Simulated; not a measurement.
# Charge state +1 of N_i (6-fold void) in AlN (F-43m), part 2 of 2

How does the lattice of AlN (F-43m) respond to N_i (6-fold void) at charge +1, and which states lie at the filling edge? The model is a cell of 54 host atoms with 1 N put in.

Plane-wave PAW DFT, r2SCAN; relaxation and single points of a defect supercell at fixed charge in a uniform background.

So far: The structure; Relaxing the atoms, r2SCAN.

### Step 2. Relaxing the atoms, r2SCAN (continued)

Level of this step: plane-wave PAW DFT, r2SCAN; relaxation of all atoms of a defect supercell at fixed charge in a uniform background; PAW set soft_1.

Step by step:

```csv
step,energy less that of the first step (eV),largest force component (eV/Å)
1,0.0000,7.5431
2,-2.2760,4.3770
3,-3.2726,1.3092
4,-3.7021,1.5967
5,-3.8029,1.5003
6,-4.2430,0.7380
7,-4.5835,0.9422
8,-4.9049,1.0736
9,-5.1998,1.2212
10,-5.4020,0.7142
11,-5.4991,0.6926
12,-5.6498,0.8406
13,-5.6953,0.3068
14,-5.6948,0.4832
15,-5.7346,0.1702
16,-5.7366,0.0554
17,-5.7372,0.0436
18,-5.7373,0.0086
```

Relaxation step 14 was tried and not accepted.

The atoms that moved most (Å, from the sites as typed, ahead of the random displacement, the mean shift of all atoms taken out):

```csv
atom,dx,dy,dz,length
N55,0.360,-0.790,0.664,1.093
N44,0.336,-0.257,-0.243,0.487
Al7,-0.294,0.268,0.234,0.462
Al45,0.096,0.104,-0.112,0.181
Al49,0.086,-0.139,0.070,0.178
Al43,-0.080,-0.111,-0.089,0.163
N2,-0.095,0.083,-0.011,0.127
N8,-0.012,0.063,0.048,0.080
```

The largest force component ends at 0.0086 eV/Å, within the tolerance of 0.02 eV/Å. The energy fell by 5.74 eV, counted from the randomly displaced start.

Neighbours of N55 at the end:

```csv
atom,distance (Å)
N44,1.274
Al7,1.779
Al45,1.939
N2,2.533
N8,2.541
Al43,2.622
Al49,2.698
N40,2.726
N46,2.769
```

Among the atoms that came to bonding distance: N44–N55 1.27 Å (from 1.81).

### Step 3. Single point

Defect states can disperse in a cell of this size, so the energy is taken again at a 2×2×2 shifted mesh, on the relaxed structure. This run also reports how far each state near the gap is spread.

The sampling is now a 2×2×2 shifted mesh.

qp1.point/input.yaml reads:

```yaml
crystal:
  checkpoint: "../qp1.relax.run"
  host: checkpoint
total_charge: 1
basis:
  ecutwfc: 500
  xc_grid: 2
hamiltonian:
  xc: r2scan
  pseudopotentials: { kind: paw, paw: { folder: soft_1 } }
kpoints:
  mp_grid: { grid: [2, 2, 2], shift: [0.5, 0.5, 0.5] }
scf:
  occupations: { method: fermi_dirac, width: 0.01 }
  max_iter: 100
output:
  forces: true
  eigenvalues: true
  charged_corrections:
    epsilon: 4.64
    static_epsilon: 8.51
    defect_position: [0.875, 0.208333, 0.208333]
  eigenstates: { localisation: true }
  populations: true
checkpoint:
  read: "../qp1.relax.run"
  write: "../qp1.point.run"
  compress: false
  write_wavefunctions: false
  write_every: 100000
```

Launch:

```
> dft run input.yaml --threads 4 --pin off --max-ram 7536MiB --backend cpu --events-out ev --progress --plain --runs-dir out
```

Numbers of over 12 decimals in the logs are rounded to 6 here.

Log:

```text
[...]
crystal.checkpoint: the structure is that of <dir>, a `relax` run, at its step 18: its result, under r2scan at a charge of 1 e; 55 atoms read, 0 with a starting moment; crystal.structure_sha256 for this input is
[...]
Crystal: 55 atoms, lattice volume = 563.102 Å³
Basis set: ecut = 500 eV, 14331 PW (Γ), exchange–correlation on 144×144×144 points (8 copies of the dense FFT grid, shifted against one another)
Bands: 165, of which v1, the nominal top of the filled ones, is band 110 counted from 1 (109 counted from 0)
Symmetry: 1 space group operations
[...]
k-points: 4 of 8 (time reversal used)
[...]
SCF iter   8: F=-25455.636982 eV  HF=-25455.636982 eV  |F-HF|=1.19e-9  |Δ(HF+E_count)|=   2.20e-8  Δρ=1.31e-6  dr2=9.23e-9  dr2_τ=1.26e-9  ethr=4.55e-11  ⟨swp⟩=14.8  Hψ=3619  notcnv=0
SCF 1 converged in 8 iterations: F = -25455.636982 eV  dr2 = 9.23e-9
[...]
SCF converged after 8 iterations
Free energy (F): -25455.636982 eV
[...]
Internal energy: -25455.636982 eV  (E = F + TS)
E sigma→0 (E₀):  -25455.636982 eV
Fermi energy:    8.287778 eV
[...]
--- Forces (eV/Å), atoms counted from 1 ---
  atom   1  Al     0.02262181    -0.00616765    -0.01864645
  atom   2  N     -0.09018843    -0.03724268    -0.10838058
  atom   3  Al     0.07070266     0.07307043     0.00936143
  atom   4  N     -0.05129263    -0.01990947    -0.04192891
  [... 2 atoms left out ...]
  atom   7  Al     0.18472789    -0.05319067     0.05798823
  [... 1 atom left out ...]
  atom   9  Al     0.02443471    -0.02269409     0.06202344
  [... 28 atoms left out ...]
  atom  38  N     -0.05991587    -0.00461485    -0.05303351
  [... 1 atom left out ...]
  atom  40  N     -0.04278466    -0.05539511    -0.09284923
  [... 3 atoms left out ...]
  atom  44  N     -0.28619527    -0.32053136    -0.38438570
  atom  45  Al     0.01239947    -0.00414353     0.10179457
  [... 9 atoms left out ...]
  atom  55  N      0.08160867     0.32048371     0.22012116
  max |Σ_I F_I| component: 2.75e-2 eV/Å
--- Charged-cell corrections in eV (Makov–Payne, q = +1.000 e, ε = 4.640 of the electrons, 8.510 with the ions) ---
[...]
E_corr1          = +0.542727  (monopole, q²α_M/2εL)
  F Makov-Payne    = n/a  (the rows are of the electrons' constant alone; dft place-levels tells what screens the charge)
[...]
--- Band table (eV) ---
[...]
[... further k-points left out ...]
--- Löwdin populations: 55 sites ---
  site symbol       q [e]
     0     Al      1.8701
     1      N      6.0291
     2     Al      1.8574
     3      N      6.0408
  [... 2 atoms left out ...]
     6     Al      1.8717
  [... 1 atom left out ...]
     8     Al      1.8603
  [... 28 atoms left out ...]
    37      N      6.0340
  [... 1 atom left out ...]
    39      N      6.0439
  [... 3 atoms left out ...]
    43      N      5.4653
    44     Al      1.8353
  [... 9 atoms left out ...]
    54      N      5.2663
  spilling = 0.008017 (of n_electrons = 220.000000)
```

Wall time 54 s (4 threads of Intel Xeon Platinum 8259CL at 2.50GHz (Skylake/Cascade Lake), shared host); peak memory 2.6 GiB; 3.2 min of CPU time.

The column dr2 measures how far the density is from self-consistency, as an energy; F and HF (Harris–Foulkes) agree once it is small.

Under r2SCAN at a 2×2×2 shifted mesh the largest force component on this structure is 0.38 eV/Å, so it isn't at rest in these settings.

From eigenstates.tsv, first k-point; energies on the run's zero. The participation number counts the atoms that a state is spread over, of 55; bands count from 0.

```csv
spin,band,energy (eV),occupation,participation,largest share on,share
both,104,6.480,2.00,30.4,N14,0.06
both,105,6.535,2.00,31.9,N30,0.05
both,106,6.555,2.00,32.0,N16,0.06
both,107,6.767,2.00,27.4,N6,0.06
both,108,6.794,2.00,27.6,N52,0.06
both,109,7.797,2.00,4.6,N44,0.33
both,110,8.483,0.00,3.6,N55,0.46
both,111,11.639,0.00,27.7,Al7,0.12
both,112,11.907,0.00,46.7,Al49,0.04
both,113,12.036,0.00,46.6,Al41,0.04
both,114,12.217,0.00,51.1,Al47,0.03
```

Under r2SCAN at the first k-point of a 2×2×2 shifted mesh, the highest filled state is spread over 5 of 55 atoms, and the lowest empty one, 0.69 eV above it, is spread over 4 of 55 atoms.

Valence electrons by atom (Löwdin), nearest atoms first, with the excess over far atoms of the same element, which can also hold differences between inequivalent host sites (the log counts sites from 0):

```csv
atom,distance from the centre (Å),electrons,excess
N55,1.10,5.266,-0.773
Al3,1.81,1.857,-0.017
N40,1.85,6.044,0.005
Al45,1.90,1.835,-0.039
N2,1.92,6.029,-0.010
Al7,2.08,1.872,-0.003
N44,2.12,5.465,-0.574
N38,2.81,6.034,-0.005
```

From the caveats of place-levels on the r2SCAN run of this state at a 2×2×2 shifted mesh, each cut to its opening words:

- charge +1: the far atoms show a dipole or second moment of the defect's charge, for which the correction takes or leaves out 0.162 eV: further moments aren't read, and [...]

### Step 4. What came out

```yaml
charge: +1
total_moment: none, the run has no spin polarisation
energy_over_the_lowest_state_of_this_charge_uncorrected: 0.72 eV
energy_gained_in_the_first_finished_relaxation_of_this_state_as_set_up: 5.74 eV, from the start as set up
largest_displacement_from_the_places_given_at_the_start: 1.09 Å
neighbours_of_n55: N 1.27, Al 1.78, Al 1.94, N 2.53, N 2.54, Al 2.62 Å
correction_by_place_levels_image_charge_and_alignment_r2scan: 0.41 eV
highest_filled_state_at_the_first_k_point: spread over 5 of 55 atoms
lowest_empty_state_at_the_first_k_point: 0.69 eV above it, spread over 4 of 55 atoms
```

At charge +1 the cell relaxes by 5.74 eV from its start (a figure that depends in part on that start) in its first finished relaxation; after the last one (r2SCAN) atoms stand up to 1.09 Å from the places given at the start; at the first k-point the highest filled state is spread over 5 of 55 atoms and the lowest empty one lies 0.69 eV above it. place-levels (r2SCAN) holds charge +1 at 2 μB (lowest) and 0 μB (0.73 eV over the lowest), and puts (+1/0) at 1.84 eV above the valence top, with a gap of 3.92 eV. Another run of this charge, with another spin or start, lies 0.72 eV lower under r2SCAN at a 2×2×2 shifted mesh, so this is not the ground state. The energy fell by 5.737 eV from the randomly displaced start; against the sites as typed, N55 ends farthest off, by 1.09 Å, once the mean shift is taken out. N55 ends 1.10 Å from where it was put, so the defect's name tells the start alone. Keep in mind: r2SCAN makes the gap too small and tends to spread out bound carriers; force components of up to 0.38 eV/Å remain in a run at the final settings.

[Logs are printed without paths, hosts, clocks, repeated set-up lines and the standing remarks that a program may print on its own settings, such as how far it seeks lower states.]

[Hosts, paths, dates, database ids (printed as entryN), source tags and the programs' standing remarks are cut or masked in the printed files.]

[A defect's name tells the site on which it was built; relaxed atoms can leave that site.]

[For some hosts the program warned that the k-mesh of the response run may be too coarse for force constants and the static dielectric constant; such warnings are not shown here.]
